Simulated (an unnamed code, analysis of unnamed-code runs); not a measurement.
# The self-interstitial Na_i (8-fold void) in NaF (Fm-3m) at charge 0

Aim: the structure, spin and electronic states of Na_i (8-fold void) in NaF (Fm-3m) with charge 0. The model is a cell of 54 host atoms with 1 Na put in.

Main program and level: unnamed code; plane-wave PAW DFT, PBEsol; relaxation and single points of a defect supercell.

## Step 1: Starting point

The cell holds 55 atoms: 28 Na and 27 F. Cell: a = 9.817 Å, b = 9.817 Å, c = 9.817 Å, α = 60.0°, β = 60.0°, γ = 60.0°. It derives from NaF (space group Fm-3m). Nearest the centre at fractional (0.250, 0.250, 0.917): Na55 at 0.00 Å, F2 at 2.00 Å, Na25 at 2.00 Å, F24 at 2.00 Å, F12 at 2.00 Å, Na7 at 2.00 Å, Na19 at 2.00 Å, Na29 at 2.00 Å.

Screening for the image-charge correction: ε∞ = 1.89, ε0 = 5.29, from a response run on this crystal (DFPT, PBEsol) at that run's own cell.

The cell's shortest repeat is 9.8 Å.

The run is spin-polarised, with the moment locked to 1 μB.

## Step 2: Geometry, PBEsol

Random displacements of about 0.05 Å break the site symmetry at the start, so that the relaxation can reach a distorted minimum if there is one. Forces are taken at the zone centre alone. The electron count is odd, so at least one spin is unpaired; this run locks the moment at 1 μB.

q0_M1.relax_smeared/input.yaml reads:

```yaml
crystal:
  lattice:
    - [0.0, 6.94172331, 6.94172331]
    - [6.94172331, 0.0, 6.94172331]
    - [6.94172331, 6.94172331, 0.0]
  atoms:
    - { symbol: Na, position: [0.0, 0.0, 0.0] }
    - { symbol: F, position: [0.16666667, 0.16666667, 0.16666667] }
    - { symbol: Na, position: [0.0, 0.0, 0.33333333] }
    - { symbol: F, position: [0.16666667, 0.16666667, 0.5] }
    - { symbol: Na, position: [0.0, 0.0, 0.66666667] }
    - { symbol: F, position: [0.16666667, 0.16666667, 0.83333333] }
    - { symbol: Na, position: [0.0, 0.33333333, 0.0] }
    - { symbol: F, position: [0.16666667, 0.5, 0.16666667] }
    - { symbol: Na, position: [0.0, 0.33333333, 0.33333333] }
    - { symbol: F, position: [0.16666667, 0.5, 0.5] }
    - { symbol: Na, position: [0.0, 0.33333333, 0.66666667] }
    - { symbol: F, position: [0.16666667, 0.5, 0.83333333] }
    - { symbol: Na, position: [0.0, 0.66666667, 0.0] }
    - { symbol: F, position: [0.16666667, 0.83333333, 0.16666667] }
    - { symbol: Na, position: [0.0, 0.66666667, 0.33333333] }
    - { symbol: F, position: [0.16666667, 0.83333333, 0.5] }
    - { symbol: Na, position: [0.0, 0.66666667, 0.66666667] }
    - { symbol: F, position: [0.16666667, 0.83333333, 0.83333333] }
    - { symbol: Na, position: [0.33333333, 0.0, 0.0] }
    - { symbol: F, position: [0.5, 0.16666667, 0.16666667] }
    - { symbol: Na, position: [0.33333333, 0.0, 0.33333333] }
    - { symbol: F, position: [0.5, 0.16666667, 0.5] }
    - { symbol: Na, position: [0.33333333, 0.0, 0.66666667] }
    - { symbol: F, position: [0.5, 0.16666667, 0.83333333] }
    - { symbol: Na, position: [0.33333333, 0.33333333, 0.0] }
    - { symbol: F, position: [0.5, 0.5, 0.16666667] }
    - { symbol: Na, position: [0.33333333, 0.33333333, 0.33333333] }
    - { symbol: F, position: [0.5, 0.5, 0.5] }
    - { symbol: Na, position: [0.33333333, 0.33333333, 0.66666667] }
    - { symbol: F, position: [0.5, 0.5, 0.83333333] }
    - { symbol: Na, position: [0.33333333, 0.66666667, 0.0] }
    - { symbol: F, position: [0.5, 0.83333333, 0.16666667] }
    - { symbol: Na, position: [0.33333333, 0.66666667, 0.33333333] }
    - { symbol: F, position: [0.5, 0.83333333, 0.5] }
    - { symbol: Na, position: [0.33333333, 0.66666667, 0.66666667] }
    - { symbol: F, position: [0.5, 0.83333333, 0.83333333] }
    - { symbol: Na, position: [0.66666667, 0.0, 0.0] }
    - { symbol: F, position: [0.83333333, 0.16666667, 0.16666667] }
    - { symbol: Na, position: [0.66666667, 0.0, 0.33333333] }
    - { symbol: F, position: [0.83333333, 0.16666667, 0.5] }
    - { symbol: Na, position: [0.66666667, 0.0, 0.66666667] }
    - { symbol: F, position: [0.83333333, 0.16666667, 0.83333333] }
    - { symbol: Na, position: [0.66666667, 0.33333333, 0.0] }
    - { symbol: F, position: [0.83333333, 0.5, 0.16666667] }
    - { symbol: Na, position: [0.66666667, 0.33333333, 0.33333333] }
    - { symbol: F, position: [0.83333333, 0.5, 0.5] }
    - { symbol: Na, position: [0.66666667, 0.33333333, 0.66666667] }
    - { symbol: F, position: [0.83333333, 0.5, 0.83333333] }
    - { symbol: Na, position: [0.66666667, 0.66666667, 0.0] }
    - { symbol: F, position: [0.83333333, 0.83333333, 0.16666667] }
    - { symbol: Na, position: [0.66666667, 0.66666667, 0.33333333] }
    - { symbol: F, position: [0.83333333, 0.83333333, 0.5] }
    - { symbol: Na, position: [0.66666667, 0.66666667, 0.66666667] }
    - { symbol: F, position: [0.83333333, 0.83333333, 0.83333333] }
    - { symbol: Na, position: [0.25, 0.25, 0.916667] }
  host:
    repeats: [3, 3, 3]
    atoms:
      - { symbol: Na, position: [0.0, 0.0, 0.0] }
      - { symbol: F, position: [0.5, 0.5, 0.5] }
basis:
  ecutwfc: 420
  xc_grid: 2
hamiltonian:
  xc: pbesol
  pseudopotentials: { kind: paw, paw: { folder: soft_1 }, xc_functional: pbe }
kpoints:
  mp_grid: { grid: [1, 1, 1] }
magnetization:
  spin_polarized: true
  initial_magnetization: 1
  spin_locking: { lock_magnetization: hard }
scf:
  occupations: { method: fermi_dirac, width: 0.01 }
  max_iter: 100
output:
  forces: true
  charged_corrections:
    epsilon: 1.89
    static_epsilon: 5.29
    defect_position: [0.25, 0.25, 0.916667]
relax:
  f_tol: 0.01
  max_steps: 80
  random_displacement: { amplitude: 0.05, seed: 7742 }
checkpoint:
  write: "../q0_M1.relax_smeared.run"
  compress: false
  write_wavefunctions: true
  write_every: 100000
```

On the command line:

```
$ dft run input.yaml --threads 4 --pin off --max-ram 11304MiB --backend cpu --events-out ev --progress --plain --runs-dir out
```

Numbers of over 12 decimals in the logs are rounded to 6 here.

Output:

```text
[... repeated set-up lines and file paths are left out, and long positions are rounded to six places ...]
Engine: dft, aarch64-unknown-linux-gnu
Pseudopotentials: kind: paw
Pseudopotential: Na, paw, valence charge 9, recommended cutoff 420 eV (normal), soft_1/Na.paw
Pseudopotential: F, paw, valence charge 7, recommended cutoff 420 eV (normal), soft_1/F.paw
Functional definition: PBEsol
  exchange = pbesol_x
  correlation = pbesol_c
Crystal: 55 atoms, lattice volume = 669.009 Å³
Basis set: ecut = 420 eV, 13107 PW (Γ), exchange–correlation on 144×144×144 points (8 copies of the dense FFT grid, shifted against one another)
Bands: 276, of which v1, the nominal top of the filled ones, is band 221 counted from 1 (220 counted from 0)
Symmetry: 1 space group operations
k-points: 1
Non-local potential: Na, projectors of the file, l = 0: 3, l = 1: 2, l = 2: 1
Non-local potential: F, projectors of the file, l = 0: 2, l = 1: 2, l = 2: 1
PAW form: soft (Blöchl's): semilocal exchange-correlation on the pseudo side does not see the compensation charge
PAW frozen core: Na, regenerated for the run's functional, and the local potential with it (the file was generated under x = pbe(κ = 0.804, μ = 0.219515), c = pbe(β = 0.066725))
PAW frozen core: F, regenerated for the run's functional, and the local potential with it (the file was generated under x = pbe(κ = 0.804, μ = 0.219515), c = pbe(β = 0.066725))
PAW one-centre angular grid: Na, 110 points (default); XC on 64 Gauss nodes
PAW one-centre angular grid: F, 110 points (default); XC on 64 Gauss nodes
Initial density: superposition of atomic densities (chi_scale 0.1, normalization cell, long waves kept (reshape's long-wave potential 0.39 eV rms))
Starting moments: Σ|m| = 1 μB on 55 of 55 sites
Initial wavefunctions: pseudopotential atomic-orbital guess
Functional: x = pbesol(κ = 0.804, μ = 0.123457), c = pbesol(β = 0.046)
SCF iter   1: F=—  HF=-63079.957373 eV  |F-HF|=—  |Δ(HF+E_count)|=         —  Δρ=1.10e-1 (↑1.09e-1 ↓1.10e-1)  dr2=2.35e2  dr2_m=2.41e-2  M=1.000 μB ∫|m|=1.002 μB  β_m=0.30  ethr=3.10e-3  ⟨swp⟩=5.0  Hψ=1920  notcnv=0  defer=78
preconditioner: auto → Resta (q_TF=auto, 2.545 Å⁻¹)  ε∞=4.3  [insulator: Δε(μ)=1.916 eV  Ē_g=10.102 eV  σ=0.010 eV  W_gap=1.00  n_scr=168 (ndim 8)  ℏωp=18.3 eV  f_vac=0.000  D(μ)=0.00/eV (n_scr^D=0)  ε∞_Penn≈4.3]
spin=Collinear: Resta preconditioning applied to the charge; magnetization (m = ρ↑ − ρ↓) channel mixes plain (no charge-response kernel on spin).
SCF iter   2: F=—  HF=-63019.026069 eV  |F-HF|=—  |Δ(HF+E_count)|=    6.09e1  Δρ=4.51e-2 (↑4.37e-2 ↓4.51e-2)  dr2=4.68e1  dr2_m=1.23e-2  M=1.000 μB ∫|m|=1.006 μB  β_m=0.39  ethr=3.10e-3  ⟨swp⟩=3.0  Hψ=1039  notcnv=0  defer=102
SCF iter   3: F=—  HF=-63003.687916 eV  |F-HF|=—  |Δ(HF+E_count)|=    1.53e1  Δρ=1.77e-2 (↑1.67e-2 ↓1.77e-2)  dr2=8.48e0  dr2_m=3.62e-3  M=1.000 μB ∫|m|=1.018 μB  β_m=0.62  ethr=3.10e-3  ⟨swp⟩=3.0  Hψ=1054  notcnv=0  defer=94
SCF iter   4: F=—  HF=-63000.897554 eV  |F-HF|=—  |Δ(HF+E_count)|=    2.79e0  Δρ=5.13e-3 (↑4.93e-3 ↓5.13e-3)  dr2=5.76e-1  dr2_m=4.26e-4  M=1.000 μB ∫|m|=1.039 μB  β_m=0.71  ethr=1.92e-3  ⟨swp⟩=2.5  Hψ=911  notcnv=0  defer=94
SCF iter   5: F=—  HF=-63000.870188 eV  |F-HF|=—  |Δ(HF+E_count)|=   2.74e-2  Δρ=1.73e-3 (↑1.70e-3 ↓1.73e-3)  dr2=5.28e-2  dr2_m=3.93e-5  M=1.000 μB ∫|m|=1.046 μB  β_m=0.75  ethr=1.31e-4  ⟨swp⟩=3.0  Hψ=870  notcnv=0  defer=94
SCF iter   6: F=—  HF=-63000.890774 eV  |F-HF|=—  |Δ(HF+E_count)|=   2.06e-2  Δρ=8.71e-4 (↑8.68e-4 ↓8.71e-4)  dr2=1.20e-2  dr2_m=9.01e-6  M=1.000 μB ∫|m|=1.047 μB  β_m=0.75  ethr=1.20e-5  ⟨swp⟩=3.0  Hψ=870  notcnv=0  defer=94
SCF iter   7: F=—  HF=-63000.896111 eV  |F-HF|=—  |Δ(HF+E_count)|=   5.34e-3  Δρ=1.23e-4 (↑1.23e-4 ↓1.21e-4)  dr2=3.28e-4  dr2_m=6.60e-7  M=1.000 μB ∫|m|=1.048 μB  β_m=0.87  ethr=2.72e-6  ⟨swp⟩=2.0  Hψ=1032  notcnv=0  defer=94
SCF iter   8: F=—  HF=-63000.897749 eV  |F-HF|=—  |Δ(HF+E_count)|=   1.64e-3  Δρ=7.27e-5 (↑7.27e-5 ↓7.25e-5)  dr2=7.99e-5  dr2_m=1.91e-8  M=1.000 μB ∫|m|=1.049 μB  β_m=0.74  ethr=7.43e-8  ⟨swp⟩=2.0  Hψ=916  notcnv=0  defer=94
SCF iter   9: F=—  HF=-63000.897738 eV  |F-HF|=—  |Δ(HF+E_count)|=   1.15e-5  Δρ=1.71e-5 (↑1.71e-5 ↓1.67e-5)  dr2=5.56e-6  dr2_m=8.35e-9  M=1.000 μB ∫|m|=1.049 μB  β_m=0.77  ethr=1.81e-8  ⟨swp⟩=2.0  Hψ=899  notcnv=0  defer=94
SCF iter  10: F=-63000.897739 eV  HF=-63000.897739 eV  |F-HF|=4.54e-8  |Δ(HF+E_count)|=   1.58e-6  Δρ=5.84e-6 (↑5.79e-6 ↓5.84e-6)  dr2=8.04e-7  dr2_m=1.47e-9  M=1.000 μB ∫|m|=1.049 μB  ethr=5.67e-10  ⟨swp⟩=3.0  Hψ=1442  notcnv=0
SCF 1 converged in 10 iterations: F = -63000.897739 eV  dr2 = 8.04e-7
  greatest PAW one-centre occupation: 1.001 electrons in one spin orbital (limit 2), on the Na atom at site 54 (counted from 0), in its partial waves of l = 1
relax step   1: F+E_penalty+E_count = -63000.89773942 eV  Δ(F+E_penalty+E_count) = +0.000e0 eV  max|allowed force component| = 2.161e0 eV/Å  Δτ_max = 0.0000 Å  (10 SCF iters, dr2 threshold 2.50e-6 eV, accepted)
[... the SCF cycles and remarks between the steps are left out from here to the last step ...]
relax step   2: F+E_penalty+E_count = -63002.15684455 eV  Δ(F+E_penalty+E_count) = -1.259e0 eV  max|allowed force component| = 1.451e0 eV/Å  Δτ_max = 0.1071 Å  (5 SCF iters, dr2 threshold 1.00e-4 eV, accepted)
relax step   3: F+E_penalty+E_count = -63003.35614997 eV  Δ(F+E_penalty+E_count) = -1.199e0 eV  max|allowed force component| = 4.651e-1 eV/Å  Δτ_max = 0.2000 Å  (6 SCF iters, dr2 threshold 1.00e-4 eV, accepted)
relax step   4: F+E_penalty+E_count = -63003.54259115 eV  Δ(F+E_penalty+E_count) = -1.864e-1 eV  max|allowed force component| = 9.600e-3 eV/Å  Δτ_max = 0.1314 Å  (6 SCF iters, dr2 threshold 2.22e-5 eV, accepted)
iter 1 solved again at ethr=1.13e-9 eV; its pass at ethr=3.10e-3 eV (dr2=5.00e-6 eV) is discarded
SCF iter   1: F=—  HF=-63003.542591 eV  |F-HF|=—  |Δ(HF+E_count)|=         —  Δρ=1.33e-5 (↑1.29e-5 ↓1.33e-5)  dr2=5.01e-6  dr2_m=3.27e-8  M=1.000 μB ∫|m|=1.047 μB  β_m=0.30  ethr=1.13e-9  ⟨swp⟩=1.0  Hψ=1506  notcnv=0  defer=94
SCF iter   2: F=—  HF=-63003.542591 eV  |F-HF|=—  |Δ(HF+E_count)|=   3.40e-7  Δρ=9.17e-6 (↑8.72e-6 ↓9.17e-6)  dr2=2.80e-6  dr2_m=2.05e-8  M=1.000 μB ∫|m|=1.047 μB  β_m=0.65  ethr=1.13e-9  ⟨swp⟩=2.0  Hψ=464  notcnv=0  defer=94
SCF iter   3: F=—  HF=-63003.542592 eV  |F-HF|=—  |Δ(HF+E_count)|=   8.84e-7  Δρ=4.16e-6 (↑4.16e-6 ↓4.11e-6)  dr2=3.49e-7  dr2_m=1.75e-9  M=1.000 μB ∫|m|=1.047 μB  β_m=0.61  ethr=6.36e-10  ⟨swp⟩=2.0  Hψ=832  notcnv=0  defer=94
SCF iter   4: F=-63003.542592 eV  HF=-63003.542592 eV  |F-HF|=1.51e-9  |Δ(HF+E_count)|=   1.89e-8  Δρ=6.20e-7 (↑6.15e-7 ↓6.20e-7)  dr2=6.52e-9  dr2_m=1.35e-10  M=1.000 μB ∫|m|=1.047 μB  ethr=2.27e-11  ⟨swp⟩=4.0  Hψ=1578  notcnv=0
SCF 5 converged in 4 iterations: F = -63003.542592 eV  dr2 = 6.52e-9
relax step   5: F+E_penalty+E_count = -63003.54259197 eV  Δ(F+E_penalty+E_count) = -8.208e-7 eV  max|allowed force component| = 9.521e-3 eV/Å  Δτ_max = 0.0000 Å  (4 SCF iters, accepted)
NSCF: frozen V_eff on 1 k-points
the band table was solved once a step of the walk had ended and its energy, with any forces and stress, was formed, with the checks that follow a solve (1994 applications of the Hamiltonian). They found nothing against the state; [...]
SCF converged after 4 iterations
Magnetization: 1.0000 μB (221.0000 up, 220.0000 down)
Absolute magnetization: 1.0529 μB (∫|ρ↑−ρ↓|, with the PAW one-centre terms)
Spin contamination: 0.0005 ħ² per cell (⟨S²⟩ above its minimum at these occupations)
Per-site moments (μB) at R_I (Å): [(0.00503743, 0.941885), (0.000851701, 0.848818), (0.00503034, 0.941508), [... 52 left out ...]
Free energy (F): -63003.542592 eV
Harris-Foulkes:  -63003.542592 eV  (|F-HF|=1.51e-9)
Internal energy: -63003.542592 eV  (E = F + TS)
E sigma→0 (E₀):  -63003.542592 eV
Fermi energy:    7.122593 (↑ 8.375936, ↓ 4.139059) eV
--- Per-component energies (eV) ---
  E_band       = -6443.533804
  E_kinetic    = 8554.716482
  E_local      = -50995.446923  (includes V_loc(G=0)·N_el)
  E_nonlocal   = 10173.026278
  E_hartree    = 17260.130871
  E_xc         = -3102.988142
  E_vxc        = -4008.427612  (∫ρ·V_xc dr)
  E_paw        = -13282.594546  (= ΣΔE_a)
  E_vpaw       = -4687.685570  (= ΣTr[D̂ρ^β])
  E_aug_tail   = 0.020342  (compensation charges beyond the density's cutoff)
  E_ewald      = -31613.084332
  E_core_change = 2.677379  (= ΣΔE_core)
  E_smearing   = -0.000000  (= −TS)
  E_closure    = -0.000000  (closes the sum)
  Σ components = -63003.542592   (vs F -63003.542592, Δ=0.00e0)
--- Forces (eV/Å), atoms counted from 1 ---
  atom   1  Na    -0.00111035    -0.00036312    -0.00134251
  atom   2  F     -0.00557667    -0.00104205     0.00262612
  [... 3 atoms left out ...]
  atom   6  F      0.00694398     0.00402885    -0.00001313
  atom   7  Na    -0.00030229    -0.00551705    -0.00756950
  [... 1 atom left out ...]
  atom   9  Na     0.00036154     0.00029304    -0.00020297
  [... 2 atoms left out ...]
  atom  12  F     -0.00595722     0.00007307    -0.00119133
  [... 6 atoms left out ...]
  atom  19  Na    -0.00329891     0.00360971    -0.00643336
  [... 4 atoms left out ...]
  atom  24  F      0.00290887    -0.00154256    -0.00315585
  atom  25  Na     0.00208982     0.00508025     0.00228860
  [... 3 atoms left out ...]
  atom  29  Na    -0.00292646    -0.00588964     0.00436457
  [... 25 atoms left out ...]
  atom  55  Na     0.00542610     0.00291951     0.00952056
  max |Σ_I F_I| component: 3.07e-5 eV/Å
--- Band table (eV) ---
  k-point 0 ↑: bands = ["-46.9507", "-46.3707", "-46.3670", "-46.3609", [... 268 left out ...] "15.3626", "15.3666", "15.3688", "15.7194"]
  k-point 0 ↓: bands = ["-46.9429", "-46.3632", "-46.3596", "-46.3535", [... 268 left out ...] "15.4724", "15.4763", "15.4783", "15.8463"]
--- Relaxed structure (5 steps of the walk, 5 accepted, 0 SCFs on fresh bases) ---
  F+E_penalty+E_count = -63003.54259197 eV   max|allowed force component| = 9.521e-3 eV/Å
  atoms:
    - { symbol: Na, position: [-0.002258, -0.001641, 0.000184] }
    - { symbol: F, position: [0.164059, 0.165562, 0.172850] }
    [... 3 atoms left out ...]
    - { symbol: F, position: [0.165002, 0.164675, 0.829510] }
    - { symbol: Na, position: [-0.049542, 0.351176, 0.016159] }
    [... 1 atom left out ...]
    - { symbol: Na, position: [-0.002496, 0.335160, 0.336677] }
    [... 2 atoms left out ...]
    - { symbol: F, position: [0.164297, 0.506878, 0.831367] }
    [... 6 atoms left out ...]
    - { symbol: Na, position: [0.350413, -0.049061, 0.015487] }
    [... 4 atoms left out ...]
    - { symbol: F, position: [0.506462, 0.165064, 0.830275] }
    - { symbol: Na, position: [0.349324, 0.350688, 0.015576] }
    [... 3 atoms left out ...]
    - { symbol: Na, position: [0.350185, 0.349924, 0.616729] }
    [... 25 atoms left out ...]
    - { symbol: Na, position: [0.249601, 0.249966, 0.916137] }
```

Elapsed: 39 s, on 4 threads of Arm Neoverse V1, shared host; peak memory 1.4 GiB.

Step by step:

| step | energy less that of the first step (eV) | largest force component (eV/Å) |
| --- | --- | --- |
| 1 | 0.0000 | 2.1608 |
| 2 | -1.2591 | 1.4508 |
| 3 | -2.4584 | 0.4651 |
| 4 | -2.6449 | 0.0096 |
| 5 | -2.6449 | 0.0095 |

The atoms that moved most (Å, from the sites as typed, ahead of the random displacement, the mean shift of all atoms taken out):

| atom | dx | dy | dz | length |
| --- | --- | --- | --- | --- |
| Na19 | -0.233 | 0.230 | -0.227 | 0.398 |
| Na7 | 0.236 | -0.228 | -0.225 | 0.398 |
| Na29 | -0.231 | -0.225 | 0.227 | 0.395 |
| Na25 | 0.229 | 0.223 | 0.226 | 0.392 |
| F6 | -0.040 | -0.034 | -0.030 | 0.061 |
| F2 | 0.035 | 0.029 | -0.031 | 0.055 |
| F44 | 0.051 | -0.004 | -0.004 | 0.051 |
| F24 | -0.032 | 0.028 | 0.029 | 0.051 |

The largest force component ends at 0.0095 eV/Å, within the tolerance of 0.01 eV/Å. The energy fell by 2.64 eV, counted from the randomly displaced start.

Neighbours of Na55 at the end:

| atom | distance (Å) |
| --- | --- |
| F6 | 2.056 |
| F2 | 2.058 |
| F24 | 2.059 |
| F12 | 2.059 |
| Na19 | 2.397 |
| Na7 | 2.398 |
| Na29 | 2.400 |
| Na25 | 2.404 |

(Continued in part 2 of 2.)

[Logs are printed without paths, hosts, clocks, repeated set-up lines and the standing remarks that a program may print on its own settings, such as how far it seeks lower states.]

[Hosts, paths, dates, database ids (printed as entryN), source tags and the programs' standing remarks are cut or masked in the printed files.]

[A defect's name tells the site on which it was built; relaxed atoms can leave that site.]

[For some hosts the program warned that the k-mesh of the response run may be too coarse for force constants and the static dielectric constant; such warnings are not shown here.]
